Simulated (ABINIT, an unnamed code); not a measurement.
An input for ABINIT 10.8.3.22 (patched build) (KI (Fm-3m)):

```
acell 3*1.0 Angstrom
rprim 
  0.000000000000 3.532775000000 3.532775000000
  3.532775000000 0.000000000000 3.532775000000
  3.532775000000 3.532775000000 -0.000000000000
ntypat 2
znucl 19 53
natom 2
typat 1 2
xred 
  0.000000000000 0.000000000000 0.000000000000
  0.500000000000 0.500000000000 0.500000000000
pp_dirpath "pseudos"
pseudos "K.upf, I.upf"
ecut 33
ngkpt 2 2 2
nshiftk 1
shiftk 0 0 0
kptopt 1
chksymbreak 0
istwfk *1
occopt 1
irdwfk 1
optdriver 4
nband 66
gwcalctyp 0
ecutsigx 33
symsigma 0
nkptgw 1
kptgw 
  0.0000000000 0.0000000000 0.0000000000
bdgw 
  6 12
ecuteps 4.2
irdscr 1
ppmodel 1
indata_prefix "in"
outdata_prefix "out"
tmpdata_prefix "tmp"
```

```sh
abinit run.abi > log
```

How long will it take on 1 MPI rank of Arm Neoverse V1, shared host, and how much memory?

It took 16 s; on shared hardware allow 8 s to 32 s. Peak host memory was 0.27 GiB.

[Paths, hosts, dates, memory and timing lines, banners, echoed tables and standing remarks are left out of the program output.]

[Logs are printed without paths, hosts, clocks, repeated set-up lines and the standing remarks that a program may print on its own settings, such as how far it seeks lower states.]

[Runs of the session that timed out or met a known fault of the program may be left out.]

[Hosts, paths, dates, database ids (printed as entryN), source tags and the programs' standing remarks are cut or masked in the printed files.]

[G0W0 gaps are taken among the corrected bands and points alone; a level outside them can change the order at an edge.]

[Where the unnamed code stands beside ABINIT at settings called matched, ABINIT's density can come from a denser mesh and the files from another edition; pairs whose starting gaps differed by over 0.03 eV were left out, so agreement reads better than it is.]
